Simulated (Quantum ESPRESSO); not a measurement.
**Monolayer H-MoSe2: surface electronic structure**

How far below the vacuum do the levels of monolayer H-MoSe2 lie, and where along the normal do they sit?

What experiments report for this system:
- Band energy, valence band maximum at K minus that at Gamma: 0.44 eV (micro-ARPES; exfoliated monolayer, graphene cap, graphite support; 110 K; Monolayer on graphite with graphene cap; analyzer energy resolution about 50 meV). “Determination of band offsets, hybridization, and exciton binding in 2D semiconductor heterostructures”, 2017, pmc:5298850.
- Spin–orbit splitting, valence band splitting at K: 180 meV (ARPES (earlier work); monolayer MoSe2; rounded literature value quoted for comparison). Quoted in “Electronic Structure, Surface Doping, and Optical Response in Epitaxial WSe2 Thin Films”, 2016, arxiv:1603.06308.
- Spin–orbit splitting, A-B splitting at K, earlier experiment: 180 meV (angle-resolved photoemission and absorption; quoted from earlier work; literature value quoted for comparison, from another sample; combines photoemission and absorption). Quoted in “Anomalous valley polarization in monolayer MoSe2”, 2015, arxiv:1503.08631.

Calculated with Quantum ESPRESSO 7.5; DFT, PBEsol, plane waves, ultrasoft GBRV pseudopotentials, scalar-relativistic, in the first sound run; inputs show where later runs differ.

Report form: the programs' logs are mostly left out.

### Step 1. Set-up

The cell holds 3 atoms: 2 Se and 1 Mo. Cell: a = 3.292 Å, b = 3.292 Å, c = 18.226 Å, α = 90.0°, β = 90.0°, γ = 120.0°. It derives from MoSe2. How the cell was made: sheets cut from a layered crystal; 1 sheet. Regions: L1, 1 atom (1 Se); L2, 1 atom (1 Mo); L3, 1 atom (1 Se). Vacuum lies along c.

Coordinates:

```cif
data_structure
_symmetry_space_group_name_H-M 'P 1'
_symmetry_Int_Tables_number 1
_cell_length_a 3.2920
_cell_length_b 3.2920
_cell_length_c 18.2255
_cell_angle_alpha 90.000
_cell_angle_beta 90.000
_cell_angle_gamma 120.000
_cell_volume 171.05
loop_
_atom_site_label
_atom_site_type_symbol
_atom_site_fract_x
_atom_site_fract_y
_atom_site_fract_z
_atom_site_occupancy
Se1 Se 0.00000 0.00000 0.58849 1
Mo2 Mo 0.33333 0.66667 0.49982 1
Se3 Se 0.00000 0.00000 0.41151 1
```

### Step 2. Relaxing the atoms

The cut or typed positions aren't at rest, and spectra shift with geometry, so the relaxation comes first. A dispersion term is on.

The input, relax.in:

```
&control
  calculation = 'relax'
  prefix = 'pes'
  outdir = './tmp'
  pseudo_dir = './pp'
  tprnfor = .true.
  nstep = 45
  forc_conv_thr = 0.00117
/
&system
  ibrav = 0
  nat = 3
  ntyp = 2
  ecutwfc = 40.0
  ecutrho = 200.0
  occupations = 'smearing'
  nbnd = 21
  smearing = 'fd'
  degauss = 0.00147
  vdw_corr = 'dft-d3'
  dftd3_version = 4
/
&electrons
  conv_thr = 1.8e-08
  mixing_beta = 0.3
  electron_maxstep = 120
  mixing_mode = 'local-TF'
/
&ions
/
ATOMIC_SPECIES
Se 78.9710 se_pbesol_v1.uspp.F.UPF
Mo 95.9500 mo_pbesol_v1.uspp.F.UPF
CELL_PARAMETERS angstrom
 3.292001893 0.000000000 0.000000000
 -1.646000946 2.850957268 0.000000000
 0.000000000 0.000000000 18.225535999
ATOMIC_POSITIONS crystal
Se 0.000000000 0.000000000 0.588489469
Mo 0.333333333 0.666666667 0.499822666
Se 0.000000000 0.000000000 0.411510531
K_POINTS automatic
6 6 1 0 0 0
```

Command:

```console
> OMP_NUM_THREADS=1 mpirun -n 4 pw.x -nk 4 -in relax.in > relax.out
```

It took 26 s on 4 MPI ranks of Arm Neoverse V2, shared host.

The steps of the relaxation:

```tsv
step	energy less that of the first step (eV)	largest force (eV/Å)
1	0.0000	0.7232
2	-0.0153	0.4182
3	-0.0240	0.1275
4	-0.0249	0.0044
```

The atoms that moved most (Å):

```tsv
atom	dx	dy	dz	length
Se3	0.000	0.000	-0.038	0.038
Se1	0.000	0.000	0.036	0.036
```

Final coordinates:

```xyz
3
Lattice="3.2920 0.0000 0.0000 -1.6460 2.8510 0.0000 0.0000 0.0000 18.2255" Properties=species:S:1:pos:R:3
Se    0.0000    0.0000   10.7615
Mo    0.0000    1.9006    9.1117
Se    0.0000    0.0000    7.4618
```

A gap read on the k-mesh alone can miss the band edges.

This step gave:

```yaml
free_energy: -3077.1069 eV
fermi_energy: 0.6555 eV
gap_on_the_k_mesh: 1.497 eV
```

The relaxation ends 8.3 meV an atom lower, with a largest force of 0.0044 eV/Å.

### Step 3. Self-consistent run

The self-consistent run comes first.

The input, scf.in:

```
&control
  calculation = 'scf'
  prefix = 'pes'
  outdir = './tmp'
  pseudo_dir = './pp'
  tprnfor = .true.
/
&system
  ibrav = 0
  nat = 3
  ntyp = 2
  ecutwfc = 40.0
  ecutrho = 200.0
  occupations = 'smearing'
  nbnd = 21
  smearing = 'fd'
  degauss = 0.00147
/
&electrons
  conv_thr = 1.8e-08
  mixing_beta = 0.3
  electron_maxstep = 120
  mixing_mode = 'local-TF'
/
ATOMIC_SPECIES
Se 78.9710 se_pbesol_v1.uspp.F.UPF
Mo 95.9500 mo_pbesol_v1.uspp.F.UPF
CELL_PARAMETERS angstrom
 3.292001890 0.000000000 0.000000000
 -1.646000940 2.850955940 0.000000000
 0.000000000 0.000000000 18.225536390
ATOMIC_POSITIONS crystal
Se 0.000000000 0.000000000 0.590462890
Mo 0.333333330 0.666666670 0.499942800
Se 0.000000000 0.000000000 0.409416980
K_POINTS automatic
12 12 1 0 0 0
```

Command:

```console
> OMP_NUM_THREADS=1 mpirun -n 4 pw.x -nk 4 -in scf.in > scf.out
```

It took 14 s on 4 MPI ranks; 55 s of CPU time.

Numbers from this step:

| Property | Result |
| --- | --- |
| free energy | -3076.2812 eV |
| Fermi energy | 0.6560 eV |
| gap on the k-mesh | 1.499 eV |

### Step 4. Planar potential and vacuum level

pp.x writes the bare plus Hartree potential and average.x takes its planar mean, whose flat part in the vacuum is the vacuum level.

The input, pp.in:

```
&inputpp
  prefix = 'pes'
  outdir = './tmp'
  filplot = 'v.dat'
  plot_num = 11
/
```

The input, average.in:

```
1
v.dat
1.0
400
3
3.779
```

Command:

```console
> OMP_NUM_THREADS=1 pp.x -in pp.in > pp.out
> OMP_NUM_THREADS=1 average.x < average.in > average.out
```

It took 1.6 s on 1 MPI rank.

This step gave:

| Quantity | Value |
| --- | --- |
| ionisation potential, upper face | 5.406 eV |
| upper vacuum level less the lowest empty level (Kohn–Sham affinity) | 3.907 eV |
| ionisation potential, lower face | 5.406 eV |

From the valence-band maximum. Planar mean, electrostatic potential against z:

z (Å), planar mean, electrostatic potential (eV) and a bar from the least value:
```
      0.0        5.4 ##############################
      0.5        5.4 ##############################
      1.0        5.4 ##############################
      1.5        5.4 ##############################
      2.0        5.4 ##############################
      2.5        5.4 ##############################
      3.0        5.4 ##############################
      3.5        5.4 ##############################
      4.0        5.4 ##############################
      4.5        5.4 ##############################
      5.0        5.4 ##############################
      5.5        5.3 ##############################
      6.0        4.7 #############################
      6.5        2.3 ###########################
      7.0       -7.5 #################
      7.5      -16.2 ########
      8.0       -7.7 #################
      8.5       -8.9 ###############
      9.0      -24.0 
      9.5      -16.2 ########
     10.0       -5.1 ###################
     10.5      -13.6 ###########
     11.0      -13.3 ###########
     11.5       -0.5 ########################
     12.0        4.1 #############################
     12.5        5.1 ##############################
     13.0        5.3 ##############################
     13.5        5.4 ##############################
     14.0        5.4 ##############################
     14.5        5.4 ##############################
     15.0        5.4 ##############################
     15.5        5.4 ##############################
     16.0        5.4 ##############################
     16.5        5.4 ##############################
     17.0        5.4 ##############################
     17.5        5.4 ##############################
     18.0        5.4 ##############################
```

### Step 5. Bands by layer

The bands are solved at chosen points on the fixed potential, and their plane-wave coefficients give each state's share by layer.

The input, bands.in:

```
&control
  calculation = 'bands'
  prefix = 'pes'
  outdir = './tmp'
  pseudo_dir = './pp'
  verbosity = 'high'
/
&system
  ibrav = 0
  nat = 3
  ntyp = 2
  ecutwfc = 40.0
  ecutrho = 200.0
  occupations = 'smearing'
  nbnd = 21
  smearing = 'fd'
  degauss = 0.00147
/
&electrons
  conv_thr = 1.8e-08
  mixing_beta = 0.3
  electron_maxstep = 120
  mixing_mode = 'local-TF'
  diago_full_acc = .true.
/
ATOMIC_SPECIES
Se 78.9710 se_pbesol_v1.uspp.F.UPF
Mo 95.9500 mo_pbesol_v1.uspp.F.UPF
CELL_PARAMETERS angstrom
 3.292001890 0.000000000 0.000000000
 -1.646000940 2.850955940 0.000000000
 0.000000000 0.000000000 18.225536390
ATOMIC_POSITIONS crystal
Se 0.000000000 0.000000000 0.590462890
Mo 0.333333330 0.666666670 0.499942800
Se 0.000000000 0.000000000 0.409416980
K_POINTS crystal
48
 0.33333333 0.33333333 0.00000000 1
 0.31666667 0.31666667 0.00000000 1
 0.30000000 0.30000000 0.00000000 1
 0.28333333 0.28333333 0.00000000 1
 0.26666667 0.26666667 0.00000000 1
 0.25000000 0.25000000 0.00000000 1
 ! [... 40 more points ...]
 0.36666667 0.26666667 0.00000000 1
 0.35000000 0.30000000 0.00000000 1
```

Command:

```console
> OMP_NUM_THREADS=1 mpirun -n 4 pw.x -nk 4 -in bands.in > bands.out
```

It took 26 s on 4 MPI ranks; 1.7 min of CPU time.

A(k,E), total over k along the path and E. Zero: valence-band maximum.

Ten even steps from '0' (0.04 eV⁻¹) to '9' (3.99 eV⁻¹), each cell a mean:
```
011222221111111011233333433110
210000012334543332112333332112
344321112479998532232111113543
223455556652124666422333333222
123343444210000133455433333211
221011110000000000100000000122
000000000000000000000000000000
110000000000000000000000000011
222110011233333211000011122222
001233455432223333323555311000
000133322246665335664321310000
122212334544544564333333343211
221122124477677422322111123222
322421344431112441112333323433
456543443100000134211111122354
343235420000000002453333333333
321232210000000001123211111113
445433222100000122232233333444
221110001222222210012221123322
000000000000100000000122210000
000000000000000000000000000000
000000000000000000000000000000
```
Columns: k along the path (Å⁻¹) from 0 to 3.01; rows upwards: E (eV) from -7.12 to 4.19.

A(k,E), top over k along the path and E. Zero: valence-band maximum.

Values in eV⁻¹, 12 rows by 16 columns, each cell a mean:
```
0.08 0.10 0.17 0.24 0.27 0.23 0.35 0.26 0.24 0.28 0.28 0.34 0.36 0.39 0.16 0.09
0.31 0.30 0.23 0.21 0.38 0.84 0.91 0.93 0.62 0.36 0.24 0.14 0.11 0.14 0.31 0.31
0.09 0.15 0.26 0.40 0.43 0.18 0.09 0.11 0.30 0.37 0.33 0.20 0.11 0.10 0.09 0.09
0.04 0.03 0.05 0.07 0.06 0.05 0.04 0.05 0.05 0.05 0.04 0.03 0.03 0.03 0.03 0.04
0.10 0.10 0.08 0.09 0.16 0.20 0.20 0.20 0.17 0.08 0.06 0.09 0.14 0.15 0.12 0.11
0.05 0.11 0.33 0.43 0.39 0.37 0.36 0.38 0.40 0.47 0.42 0.39 0.38 0.23 0.07 0.05
0.27 0.29 0.27 0.26 0.33 0.41 0.47 0.44 0.35 0.34 0.34 0.31 0.30 0.42 0.37 0.27
0.48 0.54 0.37 0.35 0.37 0.21 0.09 0.13 0.32 0.24 0.18 0.22 0.23 0.26 0.49 0.50
0.46 0.34 0.44 0.38 0.12 0.03 0.02 0.03 0.06 0.30 0.45 0.29 0.24 0.24 0.28 0.44
0.48 0.46 0.32 0.21 0.18 0.10 0.05 0.07 0.15 0.20 0.26 0.33 0.33 0.33 0.41 0.48
0.10 0.08 0.05 0.03 0.04 0.11 0.15 0.14 0.07 0.03 0.06 0.21 0.27 0.27 0.18 0.10
0.02 0.02 0.01 0.01 0.01 0.01 0.01 0.01 0.01 0.01 0.01 0.02 0.04 0.03 0.02 0.02
```
Columns: k along the path (Å⁻¹) from 0 to 3.01; rows upwards: E (eV) from -7.12 to 4.19.

A(k,E), middle over k along the path and E. Zero: valence-band maximum.

Values in eV⁻¹, 12 rows by 16 columns, each cell a mean:
```
0.19 0.14 0.16 0.16 0.14 0.10 0.16 0.12 0.12 0.15 0.18 0.25 0.27 0.31 0.20 0.20
0.53 0.63 0.43 0.30 0.33 0.50 0.43 0.49 0.43 0.35 0.28 0.27 0.36 0.47 0.63 0.53
0.40 0.48 0.63 0.58 0.40 0.12 0.04 0.06 0.25 0.43 0.61 0.75 0.76 0.65 0.48 0.40
0.19 0.09 0.08 0.09 0.05 0.04 0.03 0.04 0.04 0.06 0.07 0.08 0.08 0.08 0.10 0.20
0.49 0.39 0.19 0.12 0.16 0.20 0.20 0.20 0.18 0.10 0.07 0.09 0.13 0.26 0.41 0.49
0.08 0.16 0.33 0.38 0.26 0.26 0.37 0.32 0.23 0.43 0.55 0.43 0.32 0.18 0.10 0.07
0.12 0.10 0.14 0.22 0.43 0.64 0.79 0.72 0.54 0.35 0.18 0.13 0.12 0.16 0.14 0.13
0.17 0.23 0.19 0.21 0.36 0.37 0.22 0.29 0.41 0.17 0.13 0.16 0.16 0.15 0.18 0.18
0.27 0.23 0.29 0.31 0.16 0.05 0.04 0.04 0.08 0.26 0.28 0.27 0.28 0.28 0.26 0.27
0.15 0.19 0.21 0.26 0.27 0.16 0.09 0.12 0.23 0.28 0.23 0.11 0.09 0.10 0.14 0.15
0.04 0.04 0.03 0.03 0.06 0.18 0.26 0.23 0.11 0.04 0.05 0.11 0.11 0.10 0.06 0.04
0.01 0.01 0.01 0.01 0.01 0.02 0.02 0.02 0.01 0.01 0.01 0.01 0.02 0.01 0.01 0.01
```
Columns: k along the path (Å⁻¹) from 0 to 3.01; rows upwards: E (eV) from -7.12 to 4.19.

Peaks of A(k,E) at the labelled points: for each region the eleven nearest the zero at most, each over 6 % of that point's highest, and the highest may be left out; weight and spread sum the levels within three half widths or 0.3 eV, so near peaks share levels. Peaks of the spectral function, the first 40 of 78 rows:

```tsv
point	weight on	E (eV)	A (1/eV)	weight near the peak	rms spread of levels (eV)
K	total	-5.12	1.879	2	0.275
K	total	-4.58	2.057	3	0.443
K	total	-4.06	2.059	2	0.268
K	total	-3.42	2.102	2	0.231
K	total	-2.98	2.028	2	0.231
K	total	-2.08	1.763	1	0
K	total	0	1.674	1	0
K	total	1.5	1.71	1	0
K	total	2.66	1.866	2	0.272
K	total	3.2	1.853	2	0.272
K	top	-5.12	0.51	0.593	0.273
K	top	-4.58	0.656	0.89	0.43
K	top	-4.06	0.613	0.627	0.268
K	top	-3.4	0.571	0.652	0.224
K	top	-2.96	0.757	0.652	0.224
K	top	-2.08	0.498	0.28	0
K	top	0	0.192	0.11	0
K	top	1.5	0.109	0.053	0
K	top	2.66	0.484	0.421	0.256
K	top	3.18	0.286	0.421	0.256
K	middle	-5.14	0.189	0.154	0.259
K	middle	-4.58	0.147	0.29	0.488
K	middle	-4.04	0.285	0.189	0.239
K	middle	-3.42	0.526	0.322	0.098
K	middle	-2.08	0.233	0.129	0
K	middle	0	0.984	0.603	0
K	middle	1.5	0.854	0.511	0
K	middle	2.68	0.463	0.718	0.246
K	middle	3.2	0.878	0.718	0.246
Γ	total	-5.5	1.623	1	0
Γ	total	-2.18	3.678	3	0.181
Γ	total	-1.86	2.633	3	0.181
Γ	total	-1.18	3.534	2	0
Γ	total	-0.24	1.822	1	0
Γ	total	3	4.422	4	0.142
Γ	total	3.18	4.434	4	0.142
Γ	top	-5.5	0.343	0.212	0
Γ	top	-2.16	0.509	0.549	0.189
Γ	top	-1.82	0.65	0.549	0.189
Γ	top	-1.18	0.641	0.352	0
```

States with weight above 0.08 nearest the zero at K of the zone, within the window kept, -5.8 to 4.3 eV (levels that the program groups as degenerate share a row):

```tsv
E (eV)	weight, total	weight, top	weight, middle
-5.14	1.00	0.26	0.10
-4.59	1.00	0.33	0.05
-4.06	1.00	0.30	0.14
-3.42	1.00	0.25	0.31
-2.96	1.00	0.41	0.01
-2.09	1.00	0.28	0.13
0.00	1.00	0.11	0.60
1.50	1.00	0.05	0.51
2.65	1.00	0.28	0.21
3.20	1.00	0.14	0.51
```

States with weight above 0.08 nearest the zero at Γ of the zone, within the window kept, -5.8 to 4.3 eV (levels that the program groups as degenerate share a row):

```tsv
E (eV)	weight, total	weight, top	weight, middle
-5.50	1.00	0.21	0.36
-2.20	2.00	0.23	0.98
-1.82	1.00	0.32	0.04
-1.18	2.00	0.35	0.40
-0.24	1.00	0.21	0.21
2.94	2.00	0.62	0.23
3.23	2.00	0.70	0.39
```

States with weight above 0.08 nearest the zero at M of the zone, within the window kept, -5.8 to 4.3 eV (levels that the program groups as degenerate share a row):

```tsv
E (eV)	weight, total	weight, top	weight, middle
-4.82	1.00	0.35	0.05
-3.88	1.00	0.22	0.33
-2.82	1.00	0.22	0.15
-1.86	1.00	0.31	0.10
-0.71	1.00	0.17	0.34
-0.65	1.00	0.34	0.09
1.95	1.00	0.06	0.72
2.38	1.00	0.10	0.50
3.62	1.00	0.22	0.17
4.18	1.00	0.31	0.18
```

(Part 1 of 2 ends here.)

[Logs are printed without paths, hosts, clocks, repeated set-up lines and the standing remarks that a program may print on its own settings, such as how far it seeks lower states.]

[Hosts, paths, dates, database ids (printed as entryN), source tags and the programs' standing remarks are cut or masked in the printed files.]

[Maps of the electrostatic potential energy from the unnamed code leave out the sawtooth potential of an applied field or a dipole correction, so their vacuum need not be flat; work functions include it.]
